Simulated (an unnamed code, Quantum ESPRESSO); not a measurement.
## LiCl (Fm-3m): what goes wrong in a phonon run

What do faulty inputs do to a phonon run on LiCl (Fm-3m)?

Method: DFT LDA, scalar-relativistic, plane waves, GBRV ultrasoft pseudopotentials, in Quantum ESPRESSO 7.5.

The database entry behind the starting cell differs from later determinations by our own check (0.1 to 0.3 % short, probably kX units), so it need not match the best structure at ambient conditions.

### 1. Set-up

The structure is cubic, space group Fm-3m (No. 225). Conventional cell: a = 4.965 Å, b = 4.965 Å, c = 4.965 Å, α = 90.00°, β = 90.00°, γ = 90.00°. Nearest to Li lie 6 Cl at 2.48 Å. Cl has 6 Li at 2.48 Å nearest. Farther neighbours and most contacts between anions are not listed.

### 2. Self-consistent run for the response

Perturbation theory inherits every error of the wavefunctions, so the threshold is set near the limit of the arithmetic. With a gap, occupations are fixed, which also allows the response to an electric field.

Input file scf.in:

```
 &control
    calculation='scf',
    prefix='x',
    outdir='./tmp',
    pseudo_dir='./pseudo',
    tprnfor=.true.,
    tstress=.true.,
 /
 &system
    ibrav=2,
    celldm(1)=9.38154827,
    nat=2,
    ntyp=2,
    ecutwfc=45.0,
    ecutrho=270.0,
    occupations='fixed',
    nbnd=7,
 /
 &electrons
    conv_thr=1.0d-12,
    mixing_beta=0.7,
    electron_maxstep=100,
 /
ATOMIC_SPECIES
 Li      6.9400  Li.upf
 Cl     35.4500  Cl.upf
ATOMIC_POSITIONS crystal
 Li     0.000000000   0.000000000   0.000000000
 Cl     0.500000000   0.500000000   0.500000000
K_POINTS automatic
 8 8 8 0 0 0
```

The run is started by

```bash
$ OMP_NUM_THREADS=1 mpirun -n 2 pw.x -nk 2 -in scf.in > scf.out
```

Output:

```text
[banners, grids, parts of the stress and lines that vanish by symmetry left out]
Program PWSCF v.7.5
     bravais-lattice index     =            2
     lattice parameter (alat)  =       9.3815  a.u.
[...]
kinetic-energy cutoff     =      45.0000  Ry
     charge density cutoff     =     270.0000  Ry
     scf convergence threshold =      1.0E-12
[...]
Exchange-correlation=  SLA  PZ   NOGX NOGC
                           (   1   1   0   0   0   0   0)
[...]
48 Sym. Ops., with inversion, found
[...]
number of k points=    29
[...]
c_bands:  1 eigenvalues not converged
     c_bands:  1 eigenvalues not converged
[...]
End of self-consistent calculation
[...]
highest occupied, lowest unoccupied level (ev):     2.3565    8.8443
!    total energy              =     -47.86002439 Ry
[...]
convergence has been achieved in   9 iterations
[...]
atom    1 type  1   force =     0.00000000    0.00000000    0.00000000
     atom    2 type  2   force =     0.00000000    0.00000000    0.00000000
     Total force =     0.000000     Total SCF correction =     0.000000
[...]
total   stress  (Ry/bohr**3)                   (kbar)     P=       -0.15
[...]
XML data file, charge density, pseudopotentials, collected wavefunctions

   JOB DONE.
```

Wall time 3 s (2 MPI ranks of Intel Xeon 6975P-C (Granite Rapids), shared host); 5.6 s of CPU time.

Numbers from this step:

* volume per atom: 15.29 Å³
* pressure: -0.015 GPa
* gap on the k-mesh: 6.488 eV

The cell stands at -0.015 GPa, close enough for phonons.

### 3. Linear response at Γ

At q = 0 one unit cell holds all displacements; symmetry groups them into irreducible representations that are solved one by one. The response to a field gives ε∞ and the Born charges, which polar modes need.

Input file ph.in:

```
phonons
 &inputph
    prefix='x',
    outdir='./tmp',
    fildyn='g.dyn',
    tr2_ph=1.0d-18,
    epsil=.true.,
 /
0.000000000000 0.000000000000 0.000000000000
```

The run is started by

```bash
$ OMP_NUM_THREADS=1 mpirun -n 2 ph.x -nk 2 -in ph.in > ph.out
```

Output:

```text
[banners, grids, parts of the stress and lines that vanish by symmetry left out]
[banner, memory and clock lines left out]
Program PHONON v.7.5

     ./tmp/x.save/

     IMPORTANT: XC functional enforced from input :
     Exchange-correlation= PZ
                           (   1   1   0   0   0   0   0)
     Any further DFT definition will be discarded
     Please, verify this is what you really want

     G-vector sticks info

     negative rho (up, down):  1.416E-02 0.000E+00
     Reading collected, re-writing distributed wavefunctions in ./tmp/

     Number and degeneracy of irreps per q-point
       N         xq(1)         xq(2)         xq(3)   N irreps
       1   0.000000000   0.000000000   0.000000000       2
        3   3

     Calculation of q =    0.0000000   0.0000000   0.0000000

     phonons

     bravais-lattice index     =            2
     lattice parameter (alat)  =       9.3815  a.u.
     unit-cell volume          =     206.4256 (a.u.)^3
     number of atoms/cell      =            2
     number of atomic types    =            2
     kinetic-energy cut-off    =      45.0000  Ry
     charge density cut-off    =     270.0000  Ry
     convergence threshold     =      1.0E-18
     beta                      =       0.7000
     number of iterations used =            4
     Exchange-correlation= PZ
                           (   1   1   0   0   0   0   0)

     celldm(1)=    9.38155  celldm(2)=    0.00000  celldm(3)=    0.00000
     celldm(4)=    0.00000  celldm(5)=    0.00000  celldm(6)=    0.00000

     crystal axes: (cart. coord. in units of alat)
               a(1) = ( -0.5000  0.0000  0.5000 )
               a(2) = (  0.0000  0.5000  0.5000 )
               a(3) = ( -0.5000  0.5000  0.0000 )

     reciprocal axes: (cart. coord. in units 2 pi/alat)
               b(1) = ( -1.0000 -1.0000  1.0000 )
               b(2) = (  1.0000  1.0000  1.0000 )
               b(3) = ( -1.0000  1.0000 -1.0000 )

     Atoms inside the unit cell:

     Cartesian axes

     site n.  atom      mass           positions (alat units)
        1  Li      6.9400   tau(    1) = (    0.00000    0.00000    0.00000  )
        2  Cl     35.4500   tau(    2) = (   -0.50000    0.50000    0.50000  )

     Computing dynamical matrix for
                    q = (   0.0000000   0.0000000   0.0000000 )

     49 Sym.Ops. (with q -> -q+G )

     G cutoff =  601.9398  (  15473 G-vectors)     FFT grid: ( 36, 36, 36)
     G cutoff =  401.2932  (   8393 G-vectors)  smooth grid: ( 30, 30, 30)
     number of k points=    29
                       cart. coord. in units 2pi/alat
        k(    1) = (   0.0000000   0.0000000   0.0000000), wk =   0.0039062
        k(    2) = (  -0.1250000   0.1250000  -0.1250000), wk =   0.0312500
        k(    3) = (  -0.2500000   0.2500000  -0.2500000), wk =   0.0312500
        [... further k-points left out ...]

     PseudoPot. # 1 for Li read from file:
     ./pseudo/Li.upf
     Pseudo is Ultrasoft, Zval =  3.0
     Using radial grid of  751 points,  5 beta functions with:
                l(1) =   0
                l(2) =   0
                l(3) =   0
                l(4) =   1
                l(5) =   1
     Q(r) pseudized with 10 coefficients,  rinner =    1.150   1.150   1.150

     PseudoPot. # 2 for Cl read from file:
     ./pseudo/Cl.upf
     Pseudo is Ultrasoft + core correction, Zval =  7.0
     Using radial grid of  909 points,  6 beta functions with:
                l(1) =   0
                l(2) =   0
                l(3) =   1
                l(4) =   1
                l(5) =   2
                l(6) =   2
     Q(r) pseudized with  8 coefficients,  rinner =    1.300   1.300   1.300
                                                       1.300   1.300

     Mode symmetry, O_h (m-3m)  point group:

     Electric field:
     Dielectric constant
     Born effective charges as d Force / d E

     Atomic displacements:
     There are    2 irreducible representations

     Representation     1      3 modes -  To be done

     Representation     2      3 modes -  To be done

     Alpha used in Ewald sum =   2.8000

     negative rho (up, down):  1.416E-02 0.000E+00

     Electric Fields Calculation

      iter #   1   av.it.:   6.2
      thresh= 1.000E-02 alpha_mix =  0.700 |ddv_scf|^2 =  9.229E-08

      iter #   2   av.it.:  13.2
      thresh= 3.038E-05 alpha_mix =  0.700 |ddv_scf|^2 =  8.882E-09

      iter #   3   av.it.:  12.8
      thresh= 9.424E-06 alpha_mix =  0.700 |ddv_scf|^2 =  3.933E-11

      iter #   4   av.it.:  13.6
      thresh= 6.272E-07 alpha_mix =  0.700 |ddv_scf|^2 =  2.803E-13

      iter #   5   av.it.:  13.4
      thresh= 5.294E-08 alpha_mix =  0.700 |ddv_scf|^2 =  2.227E-15

      iter #   6   av.it.:  13.4
      thresh= 4.719E-09 alpha_mix =  0.700 |ddv_scf|^2 =  1.730E-17

      iter #   7   av.it.:  14.2
      thresh= 4.160E-10 alpha_mix =  0.700 |ddv_scf|^2 =  1.733E-20

     End of electric fields calculation

          Dielectric constant in cartesian axis

          (       3.190231631       0.000000000      -0.000000000 )
          (      -0.000000000       3.190231631       0.000000000 )
          (       0.000000000       0.000000000       3.190231631 )

          Effective charges (d Force / dE) in cartesian axis without acoustic sum rule applied (asr)

           atom    1  Li    Mean Z*:        1.15986
      Ex  (        1.15986       -0.00000       -0.00000 )
      Ey  (       -0.00000        1.15986        0.00000 )
      Ez  (       -0.00000        0.00000        1.15986 )
           atom    2  Cl    Mean Z*:       -1.16675
      Ex  (       -1.16675        0.00000        0.00000 )
      Ey  (        0.00000       -1.16675       -0.00000 )
      Ez  (        0.00000       -0.00000       -1.16675 )

          Effective charges Sum: Mean:       -0.00688
             -0.00688        0.00000        0.00000
              0.00000       -0.00688       -0.00000
              0.00000       -0.00000       -0.00688

          Effective charges (d Force / dE) in cartesian axis with asr applied:
           atom    1  Li    Mean Z*:        1.16331
      E*x (        1.16331       -0.00000       -0.00000 )
      E*y (       -0.00000        1.16331        0.00000 )
      E*z (       -0.00000        0.00000        1.16331 )
           atom    2  Cl    Mean Z*:       -1.16331
      E*x (       -1.16331        0.00000        0.00000 )
      E*y (        0.00000       -1.16331       -0.00000 )
      E*z (        0.00000       -0.00000       -1.16331 )

     Representation #   1 modes #   1   2   3

     Self-consistent Calculation

      iter #   1   av.it.:   8.0
      thresh= 1.000E-02 alpha_mix =  0.700 |ddv_scf|^2 =  4.055E-07

      iter #   2   av.it.:  14.2
      thresh= 6.368E-05 alpha_mix =  0.700 |ddv_scf|^2 =  3.366E-08

      iter #   3   av.it.:  13.7
      thresh= 1.835E-05 alpha_mix =  0.700 |ddv_scf|^2 =  5.063E-10

      iter #   4   av.it.:  14.3
      thresh= 2.250E-06 alpha_mix =  0.700 |ddv_scf|^2 =  1.209E-12

      iter #   5   av.it.:  14.6
      thresh= 1.100E-07 alpha_mix =  0.700 |ddv_scf|^2 =  7.201E-15

      iter #   6   av.it.:  13.9
      thresh= 8.486E-09 alpha_mix =  0.700 |ddv_scf|^2 =  9.171E-17

      iter #   7   av.it.:  14.5
      thresh= 9.577E-10 alpha_mix =  0.700 |ddv_scf|^2 =  1.288E-19

     End of self-consistent calculation

     Convergence has been achieved

     Representation #   2 modes #   4   5   6

     Self-consistent Calculation

      iter #   1   av.it.:   5.6
      thresh= 1.000E-02 alpha_mix =  0.700 |ddv_scf|^2 =  1.307E-07

      iter #   2   av.it.:  12.9
      thresh= 3.616E-05 alpha_mix =  0.700 |ddv_scf|^2 =  4.913E-09

      iter #   3   av.it.:  13.7
      thresh= 7.010E-06 alpha_mix =  0.700 |ddv_scf|^2 =  3.734E-10

      iter #   4   av.it.:  13.5
      thresh= 1.932E-06 alpha_mix =  0.700 |ddv_scf|^2 =  1.810E-12

      iter #   5   av.it.:  14.6
      thresh= 1.345E-07 alpha_mix =  0.700 |ddv_scf|^2 =  3.529E-15

      iter #   6   av.it.:  13.8
      thresh= 5.941E-09 alpha_mix =  0.700 |ddv_scf|^2 =  3.254E-17

      iter #   7   av.it.:  14.2
      thresh= 5.705E-10 alpha_mix =  0.700 |ddv_scf|^2 =  1.809E-19

     End of self-consistent calculation

     Convergence has been achieved

     Number of q in the star =    1
     List of q in the star:
          1   0.000000000   0.000000000   0.000000000

          Dielectric constant in cartesian axis

          (       3.190231631       0.000000000      -0.000000000 )
          (      -0.000000000       3.190231631       0.000000000 )
          (       0.000000000       0.000000000       3.190231631 )

          Effective charges (d Force / dE) in cartesian axis without acoustic sum rule applied (asr)

           atom    1  Li    Mean Z*:        1.15986
      Ex  (        1.15986       -0.00000       -0.00000 )
      Ey  (       -0.00000        1.15986        0.00000 )
      Ez  (       -0.00000        0.00000        1.15986 )
           atom    2  Cl    Mean Z*:       -1.16675
      Ex  (       -1.16675        0.00000        0.00000 )
      Ey  (        0.00000       -1.16675       -0.00000 )
      Ez  (        0.00000       -0.00000       -1.16675 )

          Effective charges Sum: Mean:       -0.00688
             -0.00688        0.00000        0.00000
              0.00000       -0.00688       -0.00000
              0.00000       -0.00000       -0.00688

          Effective charges (d Force / dE) in cartesian axis with asr applied:
           atom    1  Li    Mean Z*:        1.16331
      E*x (        1.16331       -0.00000       -0.00000 )
      E*y (       -0.00000        1.16331        0.00000 )
      E*z (       -0.00000        0.00000        1.16331 )
           atom    2  Cl    Mean Z*:       -1.16331
      E*x (       -1.16331        0.00000        0.00000 )
      E*y (        0.00000       -1.16331       -0.00000 )
      E*z (        0.00000       -0.00000       -1.16331 )

     Diagonalizing the dynamical matrix

     q = (    0.000000000   0.000000000   0.000000000 )

 **************************************************************************
     freq (    1) =      -0.254114 [THz] =      -8.476345 [cm-1]
     freq (    2) =      -0.254114 [THz] =      -8.476345 [cm-1]
     freq (    3) =      -0.254114 [THz] =      -8.476345 [cm-1]
     freq (    4) =       6.870526 [THz] =     229.176081 [cm-1]
     freq (    5) =       6.870526 [THz] =     229.176081 [cm-1]
     freq (    6) =       6.870526 [THz] =     229.176081 [cm-1]
 **************************************************************************

     Mode symmetry, O_h (m-3m)  point group:

     freq (   1-   3) =         -8.5  [cm-1]   --> T_1u G_15  G_4- I
     freq (   4-   6) =        229.2  [cm-1]   --> T_1u G_15  G_4- I
```

Wall time 25 s (2 MPI ranks).

Numbers from this step:

```
miss of the charge sum rule                                       : 0.006890 e
largest acoustic frequency at the zone centre before the sum rule : -8.48 cm⁻¹
highest optical zone-centre mode (no LO-TO term)                  : 229.2 cm⁻¹
lowest optical zone-centre mode                                   : 229.2 cm⁻¹
mean high-frequency dielectric constant                           : 3.190
largest Born charge in size (third of the trace)                  : 1.167 e
```

Born charge (rows field, columns displacement), before the sum rule (e), principal values of the symmetric part by kind of site:

```
atom  atoms with these values    low  middle   high   mean
 Li1                        1   1.16    1.16   1.16   1.16
 Cl2                        1  -1.17   -1.17  -1.17  -1.17
```

In full for Li1:

```
1.16 0.00 0.00
0.00 1.16 0.00
0.00 0.00 1.16
```

High-frequency dielectric tensor:

```
3.19 0.00 0.00
0.00 3.19 0.00
0.00 0.00 3.19
```

The acoustic modes at Γ come out as far as 8.5 cm⁻¹ from zero, where they should vanish, a small numerical error; the Born charges miss their sum rule by 0.0069 e, which is good.

### 4. Zone-centre response: too few response iterations

It starts from a fresh copy of the ground state of step 2.

ph.in, as its differences from that of step 3:

```diff
@@ -4,5 +4,6 @@
     outdir='./tmp',
-    fildyn='g.dyn',
+    fildyn='b.dyn',
     tr2_ph=1.0d-18,
     epsil=.true.,
+    niter_ph=3,
  /
```

Output:

```text
[banners, grids, parts of the stress and lines that vanish by symmetry left out]
[banner, memory and clock lines left out]
Program PHONON v.7.5

[...]
Exchange-correlation= PZ
                           (   1   1   0   0   0   0   0)
[...]
kinetic-energy cut-off    =      45.0000  Ry
     charge density cut-off    =     270.0000  Ry
     convergence threshold     =      1.0E-18
[...]
Exchange-correlation= PZ
                           (   1   1   0   0   0   0   0)
[...]
q = (   0.0000000   0.0000000   0.0000000 )
     49 Sym.Ops. (with q -> -q+G )
     G cutoff =  601.9398  (  15473 G-vectors)     FFT grid: ( 36, 36, 36)
     G cutoff =  401.2932  (   8393 G-vectors)  smooth grid: ( 30, 30, 30)
     number of k points=    29
[...]
Mode symmetry, O_h (m-3m)  point group:
[...]
Dielectric constant
[...]
End of electric fields calculation
```

Run time: 6.2 s. Hardware: 2 MPI ranks.

The run ended with an error.

The fault: too few response iterations.

The loop was cut before tr2_ph was met; niter_ph has to be raised, or the run recovered.

### 5. Self-consistent run for the response: a wrong count of atoms

A fault is put into the input on purpose.

scf.in, as its differences from that of step 2:

```diff
@@ -11,3 +11,3 @@
     celldm(1)=9.38154827,
-    nat=2,
+    nat=3,
     ntyp=2,
@@ -19,5 +19,5 @@
  &electrons
-    conv_thr=1.0d-12,
+    conv_thr=1.0d-10,
     mixing_beta=0.7,
-    electron_maxstep=100,
+    electron_maxstep=60,
  /
```

The run is started by

```bash
$ OMP_NUM_THREADS=1 mpirun -n 2 pw.x -nk 2 -in scf.in > scf.out
```

Output:

```text
[banner, memory and clock lines left out]
Program PWSCF v.7.5

 %%%%%%%%%%%%%%%%%%%%%%%%%%%%%%%%%%%%%%%%%%%%%%%%%%%%%%%%%%%%%%%%%%%%%%%%%%%%%%
     Error in routine read_cards (3):
     wrong number of columns in ATOMIC_POSITIONS
 %%%%%%%%%%%%%%%%%%%%%%%%%%%%%%%%%%%%%%%%%%%%%%%%%%%%%%%%%%%%%%%%%%%%%%%%%%%%%%

     stopping ...
```

Run time: 0.61 s. Hardware: 2 MPI ranks.

The program refused the input: “Error in routine read_cards (3): wrong number of columns in ATOMIC_POSITIONS”.

The fault: a wrong count of atoms.

The count has to match the list of positions.

### 6. Results

```
Too few response iterations (ph.x) : stopped with an error
A wrong count of atoms (pw.x)      : refused: Error in routine read_cards (3): wrong number of columns in ATOMIC_POSITIONS
```

What this shows: An error message ends the chain for a wrong count of atoms. With too few response iterations the run ends without a converged result.

[Host names and launcher messages were left out of these logs when they were recorded.]

[Logs are printed without paths, hosts, clocks, repeated set-up lines and the standing remarks that a program may print on its own settings, such as how far it seeks lower states.]

[Hosts, paths, dates, database ids (printed as entryN), source tags and the programs' standing remarks are cut or masked in the printed files.]
